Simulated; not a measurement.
# The vacancy V_Na (site 1) in Na3BrO (Pm-3m) at charge −1

How does the lattice of Na3BrO (Pm-3m) respond to V_Na (site 1) at charge −1, and which states lie at the filling edge? The model is a cell of 60 host atoms with 1 Na taken out.

Method: plane-wave PAW DFT, PBEsol; relaxation and single points of a defect supercell at fixed charge in a uniform background.

### 1. Starting point

The cell holds 59 atoms: 35 Na, 12 Br and 12 O. Its edges and angles: a = 10.156 Å, b = 12.847 Å, c = 9.084 Å, α = 90.0°, β = 90.0°, γ = 108.4°. It derives from Na3BrO (space group Pm-3m). Nearest the centre at fractional (0.500, 0.500, 0.250): O15 at 2.27 Å, O43 at 2.27 Å, Na4 at 3.21 Å, Na35 at 3.21 Å, Na5 at 3.21 Å, Na34 at 3.21 Å, Br56 at 3.21 Å, Br11 at 3.21 Å. The cell carries charge −1.

Coordinates:

```xyz
59
Lattice="9.0841 4.5420 0.0000 -9.0841 9.0841 0.0000 0.0000 0.0000 9.0841" Properties=species:S:1:pos:R:3 pbc="T T T"
Na    0.0000    2.2710    2.2710
Na    4.5420    2.2710    2.2710
Na    4.5420    6.8130    2.2710
Na   -2.2710    4.5420    2.2710
Na    2.2710    4.5420    2.2710
Na    6.8130    4.5420    2.2710
Na   -2.2710    2.2710    0.0000
Na    2.2710    2.2710    0.0000
Na    2.2710    6.8130    0.0000
Br    0.0000    0.0000    0.0000
Br    0.0000    4.5420    0.0000
Br    4.5420    4.5420    0.0000
O    -2.2710    2.2710    2.2710
O     2.2710    2.2710    2.2710
O     2.2710    6.8130    2.2710
Na    0.0000    2.2710    6.8130
Na    4.5420    2.2710    6.8130
Na    4.5420    6.8130    6.8130
Na   -2.2710    4.5420    6.8130
Na    2.2710    4.5420    6.8130
Na    6.8130    4.5420    6.8130
Na   -2.2710    2.2710    4.5420
Na    2.2710    2.2710    4.5420
Na    2.2710    6.8130    4.5420
Br    0.0000    0.0000    4.5420
Br    0.0000    4.5420    4.5420
Br    4.5420    4.5420    4.5420
O    -2.2710    2.2710    6.8130
O     2.2710    2.2710    6.8130
O     2.2710    6.8130    6.8130
Na   -4.5420    6.8130    2.2710
Na    0.0000   11.3551    2.2710
Na   -6.8130    9.0841    2.2710
Na   -2.2710    9.0841    2.2710
Na    2.2710    9.0841    2.2710
Na   -6.8130    6.8130    0.0000
Na   -2.2710    6.8130    0.0000
Na   -2.2710   11.3551    0.0000
Br   -4.5420    4.5420    0.0000
Br   -4.5420    9.0841    0.0000
Br    0.0000    9.0841    0.0000
O    -6.8130    6.8130    2.2710
O    -2.2710    6.8130    2.2710
O    -2.2710   11.3551    2.2710
Na   -4.5420    6.8130    6.8130
Na    0.0000    6.8130    6.8130
Na    0.0000   11.3551    6.8130
Na   -6.8130    9.0841    6.8130
Na   -2.2710    9.0841    6.8130
Na    2.2710    9.0841    6.8130
Na   -6.8130    6.8130    4.5420
Na   -2.2710    6.8130    4.5420
Na   -2.2710   11.3551    4.5420
Br   -4.5420    4.5420    4.5420
Br   -4.5420    9.0841    4.5420
Br    0.0000    9.0841    4.5420
O    -6.8130    6.8130    6.8130
O    -2.2710    6.8130    6.8130
O    -2.2710   11.3551    6.8130
```

Known beforehand: the electronic dielectric constant, 3.26, and the static one, 9.40, from a response run on this crystal (DFPT, PBEsol) at that run's own cell.

The cell's shortest repeat is 9.1 Å.

### 2. Relaxing the atoms, PBEsol

Each atom starts 0.05 Å or so off its site in a random direction: a symmetric start keeps its symmetry, and would miss off-centre moves and Jahn–Teller distortions. Forces are taken at one point at (¼, ¼, ¼). The cell holds 1 electron more than the neutral one, with a uniform background that keeps it neutral on the whole.

The input, qm1.relax/input.yaml:

```yaml
crystal:
  lattice:
    - [9.08406599, 4.54203299, 0.0]
    - [-4.54203299, 4.54203299, 0.0]
    - [0.0, 0.0, 4.54203299]
  atoms:
    - { symbol: Na, position: [0.16666667, 0.33333333, 0.5] }
    - { symbol: Na, position: [0.5, 0.0, 0.5] }
    - { symbol: Na, position: [0.83333333, 0.66666667, 0.5] }
    - { symbol: Na, position: [0.16666667, 0.83333333, 0.5] }
    - { symbol: Na, position: [0.5, 0.5, 0.5] }
    - { symbol: Na, position: [0.83333333, 0.16666667, 0.5] }
    - { symbol: Na, position: [0.0, 0.5, 0.0] }
    - { symbol: Na, position: [0.33333333, 0.16666667, 0.0] }
    - { symbol: Na, position: [0.66666667, 0.83333333, 0.0] }
    - { symbol: Br, position: [0.0, 0.0, 0.0] }
    - { symbol: Br, position: [0.33333333, 0.66666667, 0.0] }
    - { symbol: Br, position: [0.66666667, 0.33333333, 0.0] }
    - { symbol: O, position: [0.0, 0.5, 0.5] }
    - { symbol: O, position: [0.33333333, 0.16666667, 0.5] }
    - { symbol: O, position: [0.66666667, 0.83333333, 0.5] }
  supercell: [1, 2, 2]
  defects: [{ vacancy: 31 }]
total_charge: -1
basis:
  ecutwfc: 420
  xc_grid: 2
hamiltonian:
  xc: pbesol
kpoints:
  mp_grid: { grid: [1, 1, 1], shift: [0.25, 0.25, 0.25] }
scf:
  occupations: { method: fixed }
  max_iter: 100
output:
  forces: true
  charged_corrections: { epsilon: 3.26, static_epsilon: 9.4 }
relax:
  f_tol: 0.02
  max_steps: 80
  random_displacement: { amplitude: 0.05, seed: 2425 }
checkpoint:
  write: "../qm1.relax.run"
  compress: false
  write_wavefunctions: true
  write_every: 100000
```

Launch:

```sh
> dft run input.yaml --threads 4 --pin off --max-ram 7536MiB --backend cpu --events-out ev --progress --plain --runs-dir out
```

Numbers of over 12 decimals in the logs are rounded to 6 here.

Output:

```text
[... repeated set-up lines and file paths are left out, and long positions are rounded to six places ...]
Engine: dft, x86_64-unknown-linux-gnu
Pseudopotentials: kind: paw
Pseudopotential: Na, paw, valence charge 9, recommended cutoff 420 eV (normal), Na.paw
Pseudopotential: Br, paw, valence charge 7, recommended cutoff 420 eV (normal), Br.paw
Pseudopotential: O, paw, valence charge 6, recommended cutoff 420 eV (normal), O.paw
Functional definition: PBEsol
  exchange = pbesol_x
  correlation = pbesol_c
Crystal: 59 atoms, lattice volume = 1124.429 Å³
Basis set: ecut = 420 eV, 22007 PW (Γ), exchange–correlation on 144×180×128 points (8 copies of the dense FFT grid, shifted against one another)
Bands: 295, of which v1, the nominal top of the filled ones, is band 236 counted from 1 (235 counted from 0)
Symmetry: 1 space group operations
k-points: 1
Non-local potential: Na, projectors of the file, l = 0: 3, l = 1: 2, l = 2: 1
Non-local potential: Br, projectors of the file, l = 0: 2, l = 1: 2, l = 2: 2
Non-local potential: O, projectors of the file, l = 0: 2, l = 1: 2, l = 2: 1
PAW form: soft (Blöchl's): semilocal exchange-correlation on the pseudo side does not see the compensation charge
PAW frozen core: Na, regenerated for the run's functional, and the local potential with it (the file was generated under x = pbe(κ = 0.804, μ = 0.219515), c = pbe(β = 0.066725))
PAW frozen core: Br, regenerated for the run's functional, and the local potential with it (the file was generated under x = pbe(κ = 0.804, μ = 0.219515), c = pbe(β = 0.066725))
PAW frozen core: O, regenerated for the run's functional, and the local potential with it (the file was generated under x = pbe(κ = 0.804, μ = 0.219515), c = pbe(β = 0.066725))
PAW one-centre angular grid: Na, 110 points (default); XC on 64 Gauss nodes
PAW one-centre angular grid: Br, 110 points (default); XC on 64 Gauss nodes
PAW one-centre angular grid: O, 110 points (default); XC on 64 Gauss nodes
Initial density: superposition of atomic densities (neutral atoms scaled as one to the charged cell's electrons: chi_scale 0, normalization atom), corrected by the library's trained network
Initial wavefunctions: pseudopotential atomic-orbital guess
Functional: x = pbesol(κ = 0.804, μ = 0.123457), c = pbesol(β = 0.046)
SCF iter   1: F=—  HF=-91268.878606 eV  |F-HF|=—  |Δ(HF+E_count)|=         —  Δρ=1.02e-2  dr2=9.03e-1  ethr=1.77e-3  ⟨swp⟩=5.0  Hψ=850  notcnv=0  defer=57
preconditioner: auto → Resta (q_TF=auto, 2.361 Å⁻¹)  ε∞=3.0  [insulator: Δε(μ)=2.159 eV  Ē_g=10.955 eV  n_scr=252 (ndim 8)  ℏωp=15.3 eV  f_vac=0.026  ε∞_Penn≈3.0]
SCF iter   2: F=—  HF=-91268.581457 eV  |F-HF|=—  |Δ(HF+E_count)|=   2.97e-1  Δρ=4.11e-3  dr2=1.85e-1  ethr=1.91e-4  ⟨swp⟩=3.0  Hψ=553  notcnv=0  defer=57
SCF iter   3: F=—  HF=-91268.543040 eV  |F-HF|=—  |Δ(HF+E_count)|=   3.84e-2  Δρ=1.91e-3  dr2=5.01e-2  ethr=3.93e-5  ⟨swp⟩=2.0  Hψ=330  notcnv=0  defer=57
SCF iter   4: F=—  HF=-91268.533501 eV  |F-HF|=—  |Δ(HF+E_count)|=   9.54e-3  Δρ=7.95e-4  dr2=8.61e-3  ethr=1.06e-5  ⟨swp⟩=2.0  Hψ=278  notcnv=0  defer=57
SCF iter   5: F=—  HF=-91268.531816 eV  |F-HF|=—  |Δ(HF+E_count)|=   1.69e-3  Δρ=6.34e-4  dr2=4.85e-3  ethr=1.82e-6  ⟨swp⟩=2.0  Hψ=404  notcnv=0  defer=57
SCF iter   6: F=—  HF=-91268.531015 eV  |F-HF|=—  |Δ(HF+E_count)|=   8.01e-4  Δρ=1.02e-4  dr2=1.32e-4  ethr=1.03e-6  ⟨swp⟩=2.0  Hψ=316  notcnv=0  defer=57
SCF iter   7: F=—  HF=-91268.531097 eV  |F-HF|=—  |Δ(HF+E_count)|=   8.24e-5  Δρ=4.86e-5  dr2=2.57e-5  ethr=2.81e-8  ⟨swp⟩=2.0  Hψ=322  notcnv=0  defer=57
SCF iter   8: F=-91268.531095 eV  HF=-91268.531099 eV  |F-HF|=3.89e-6  |Δ(HF+E_count)|=   2.04e-6  Δρ=2.67e-5  dr2=8.24e-6  ethr=2.12e-9  ⟨swp⟩=5.0  Hψ=804  notcnv=0
SCF 1 converged in 8 iterations: F = -91268.531095 eV  dr2 = 8.24e-6
  greatest PAW one-centre occupation: 0.999 electrons in one spin orbital (limit 2), on the Na atom at site 30 (counted from 0), in its partial waves of l = 0
relax step   1: F+E_penalty+E_count = -91268.53109526 eV  Δ(F+E_penalty+E_count) = +0.000e0 eV  max|allowed force component| = 1.001e0 eV/Å  Δτ_max = 0.0000 Å  (8 SCF iters, dr2 threshold 1.00e-5 eV, accepted)
[... the SCF cycles and remarks between the steps are left out from here to the last step ...]
relax step   2: F+E_penalty+E_count = -91269.22326664 eV  Δ(F+E_penalty+E_count) = -6.922e-1 eV  max|allowed force component| = 3.415e-1 eV/Å  Δτ_max = 0.1776 Å  (7 SCF iters, dr2 threshold 6.27e-5 eV, accepted)
relax step   3: F+E_penalty+E_count = -91269.37362358 eV  Δ(F+E_penalty+E_count) = -1.504e-1 eV  max|allowed force component| = 4.903e-2 eV/Å  Δτ_max = 0.0806 Å  (7 SCF iters, dr2 threshold 7.29e-6 eV, accepted)
relax step   4: F+E_penalty+E_count = -91269.38399313 eV  Δ(F+E_penalty+E_count) = -1.037e-2 eV  max|allowed force component| = 3.657e-2 eV/Å  Δτ_max = 0.1074 Å  (8 SCF iters, accepted)
SCF iter   1: F=—  HF=-91269.392188 eV  |F-HF|=—  |Δ(HF+E_count)|=         —  Δρ=1.40e-3  dr2=1.42e-2  ethr=3.03e-5  ⟨swp⟩=5.0  Hψ=478  notcnv=0  defer=57
SCF iter   2: F=—  HF=-91269.387857 eV  |F-HF|=—  |Δ(HF+E_count)|=   4.33e-3  Δρ=7.31e-4  dr2=4.15e-3  ethr=3.01e-6  ⟨swp⟩=2.0  Hψ=322  notcnv=0  defer=57
SCF iter   3: F=—  HF=-91269.386155 eV  |F-HF|=—  |Δ(HF+E_count)|=   1.70e-3  Δρ=1.97e-4  dr2=4.03e-4  ethr=8.80e-7  ⟨swp⟩=3.0  Hψ=444  notcnv=0  defer=57
SCF iter   4: F=—  HF=-91269.386066 eV  |F-HF|=—  |Δ(HF+E_count)|=   8.98e-5  Δρ=8.32e-5  dr2=6.93e-5  ethr=8.53e-8  ⟨swp⟩=2.0  Hψ=324  notcnv=0  defer=55
SCF iter   5: F=—  HF=-91269.385199 eV  |F-HF|=—  |Δ(HF+E_count)|=   8.67e-4  Δρ=2.51e-5  dr2=6.99e-6  ethr=1.47e-8  ⟨swp⟩=2.0  Hψ=474  notcnv=0  defer=55
SCF iter   6: F=—  HF=-91269.385200 eV  |F-HF|=—  |Δ(HF+E_count)|=   1.48e-6  Δρ=1.98e-5  dr2=4.24e-6  ethr=1.48e-9  ⟨swp⟩=2.0  Hψ=324  notcnv=0  defer=55
SCF iter   7: F=-91269.385200 eV  HF=-91269.385200 eV  |F-HF|=5.31e-8  |Δ(HF+E_count)|=   7.22e-7  Δρ=2.67e-6  dr2=6.64e-8  ethr=2.12e-11  ⟨swp⟩=3.0  Hψ=956  notcnv=0
SCF 5 converged in 7 iterations: F = -91269.385200 eV  dr2 = 6.64e-8
relax step   5: F+E_penalty+E_count = -91269.38519970 eV  Δ(F+E_penalty+E_count) = -1.207e-3 eV  max|allowed force component| = 1.359e-2 eV/Å  Δτ_max = 0.0367 Å  (7 SCF iters, accepted)
NSCF: frozen V_eff on 1 k-points
the band table was solved once a step of the walk had ended and its energy, with any forces and stress, was formed, with the checks that follow a solve (1248 applications of the Hamiltonian). They found nothing against the state; [...]
SCF converged after 7 iterations
Free energy (F): -91269.385200 eV
Harris-Foulkes:  -91269.385200 eV  (|F-HF|=5.31e-8)
Internal energy: -91269.385200 eV  (E = F + TS)
E sigma→0 (E₀):  -91269.385200 eV
Fermi energy:    3.828264 eV
--- Per-component energies (eV) ---
  E_band       = -7456.129314
  E_kinetic    = 7949.364519
  E_local      = -53239.064697  (includes V_loc(G=0)·N_el)
  E_nonlocal   = 5491.745014
  E_hartree    = 19203.735256
  E_xc         = -5388.767974
  E_vxc        = -4148.273334  (∫ρ·V_xc dr)
  E_paw        = -37123.903333  (= ΣΔE_a)
  E_vpaw       = -1917.395161  (= ΣTr[D̂ρ^β])
  E_aug_tail   = 0.028181  (compensation charges beyond the density's cutoff)
  E_ewald      = -28165.967146
  E_core_change = 3.444981  (= ΣΔE_core)
  E_smearing   = -0.000000  (= −TS)
  E_closure    = 0.000000  (closes the sum)
  E_deformation_potential = -11.204667  (in the stress; not in F)
  Σ components = -91269.385200   (vs F -91269.385200, Δ=0.00e0)
--- Forces (eV/Å), atoms counted from 1 ---
  atom   1  Na     0.00071893     0.00108154     0.00058882
  atom   2  Na     0.00110683     0.00018843     0.00097377
  [... 1 atom left out ...]
  atom   4  Na     0.00845566    -0.00486587    -0.00008312
  atom   5  Na    -0.00998784    -0.00178874     0.00175536
  [... 5 atoms left out ...]
  atom  11  Br     0.00155735     0.00790084     0.00387622
  [... 3 atoms left out ...]
  atom  15  O     -0.00358676    -0.00261459     0.00093985
  [... 10 atoms left out ...]
  atom  26  Br     0.00086136     0.00837098    -0.00387555
  [... 7 atoms left out ...]
  atom  34  Na     0.01209080    -0.00017526     0.00131296
  atom  35  Na    -0.00876481     0.00240561    -0.00296993
  [... 5 atoms left out ...]
  atom  41  Br    -0.00413920    -0.00527636     0.00743777
  [... 1 atom left out ...]
  atom  43  O      0.00417816     0.00219062    -0.00063227
  [... 12 atoms left out ...]
  atom  56  Br    -0.00361694    -0.00380320    -0.00717343
  [... 3 atoms left out ...]
  max |Σ_I F_I| component: 8.49e-5 eV/Å
--- Charged-cell corrections in eV (Makov–Payne, q = -1.000 e, ε = 9.400) ---
  F (periodic)     = -91269.385200  (uncorrected; the corrections below are reported, never added to it)
  E_corr1          = +0.204511  (monopole, q²α_M/2εL)
  F Makov-Payne    = -91269.180688  (F + E_corr1; no measured alignment; for a localised charge, not one spread in a band: unchecked)
  no potential alignment in this run, which stands beside a crystal: run the host's input off dft write-host-input, and read the two finished runs by dft place-levels (neither reads a slab, a wire or a sheet, whose cell leaves a vacuum)
--- Band table (eV) ---
  k-point 0: bands = ["-46.7564", "-46.7549", "-46.6343", "-46.6339", [... 287 left out ...] "10.9619", "11.0169", "11.1075", "11.1469"]
--- Relaxed structure (5 steps of the walk, 5 accepted, 0 SCFs on fresh bases) ---
  F+E_penalty+E_count = -91269.38519970 eV   max|allowed force component| = 1.359e-2 eV/Å
  atoms:
    - { symbol: Na, position: [0.165971, 0.162416, 0.250676] }
    - { symbol: Na, position: [0.499974, -0.000110, 0.250638] }
    [... 1 atom left out ...]
    - { symbol: Na, position: [0.192138, 0.414117, 0.250716] }
    - { symbol: Na, position: [0.499486, 0.257877, 0.250700] }
    [... 5 atoms left out ...]
    - { symbol: Br, position: [0.328858, 0.326882, -0.007095] }
    [... 3 atoms left out ...]
    - { symbol: O, position: [0.681293, 0.409785, 0.250702] }
    [... 10 atoms left out ...]
    - { symbol: Br, position: [0.328911, 0.326853, 0.508436] }
    [... 7 atoms left out ...]
    - { symbol: Na, position: [0.500493, 0.742070, 0.250577] }
    - { symbol: Na, position: [0.807969, 0.585791, 0.250907] }
    [... 5 atoms left out ...]
    - { symbol: Br, position: [0.671206, 0.672761, -0.007209] }
    [... 1 atom left out ...]
    - { symbol: O, position: [0.318769, 0.590101, 0.250760] }
    [... 12 atoms left out ...]
    - { symbol: Br, position: [0.671177, 0.672719, 0.508774] }
    [... 3 atoms left out ...]
```

Run time: 50 s. Hardware: 4 threads of Intel Xeon 6975P-C (Granite Rapids), shared host; peak memory 2 GiB; 3 min of CPU time.

Step by step:

| step | energy less that of the first step (eV) | largest force component (eV/Å) |
| --- | --- | --- |
| 1 | 0.0000 | 1.0014 |
| 2 | -0.6922 | 0.3415 |
| 3 | -0.8425 | 0.0490 |
| 4 | -0.8529 | 0.0366 |
| 5 | -0.8541 | 0.0136 |

The atoms that moved most (Å, from the sites as typed, ahead of the random displacement, the mean shift of all atoms taken out):

| atom | dx | dy | dz | length |
| --- | --- | --- | --- | --- |
| Na35 | -0.254 | -0.092 | 0.002 | 0.270 |
| Na4 | 0.253 | 0.093 | 0.000 | 0.270 |
| O43 | -0.195 | -0.004 | 0.000 | 0.195 |
| O15 | 0.194 | 0.004 | 0.000 | 0.194 |
| Na31 | -0.086 | -0.161 | 0.002 | 0.182 |
| Na3 | 0.085 | 0.161 | -0.001 | 0.182 |
| Na9 | -0.105 | -0.010 | 0.061 | 0.122 |
| Na52 | 0.105 | 0.008 | -0.061 | 0.121 |

The largest force component ends at 0.0136 eV/Å, within the tolerance of 0.02 eV/Å. The energy fell by 0.85 eV, counted from the randomly displaced start.

Neighbours of the ideal centre at the end:

| atom | distance (Å) |
| --- | --- |
| O43 | 2.465 |
| O15 | 2.466 |
| Na4 | 2.969 |
| Na35 | 2.969 |
| Na37 | 3.089 |
| Na9 | 3.091 |
| Na52 | 3.099 |
| Na24 | 3.101 |
| Na34 | 3.108 |
| Na5 | 3.109 |

(Continued in part 2 of 2.)

[Logs are printed without paths, hosts, clocks, repeated set-up lines and the standing remarks that a program may print on its own settings, such as how far it seeks lower states.]

[Hosts, paths, dates, database ids (printed as entryN), source tags and the programs' standing remarks are cut or masked in the printed files.]

[A defect's name tells the site on which it was built; relaxed atoms can leave that site.]

[For some hosts the program warned that the k-mesh of the response run may be too coarse for force constants and the static dielectric constant; such warnings are not shown here.]
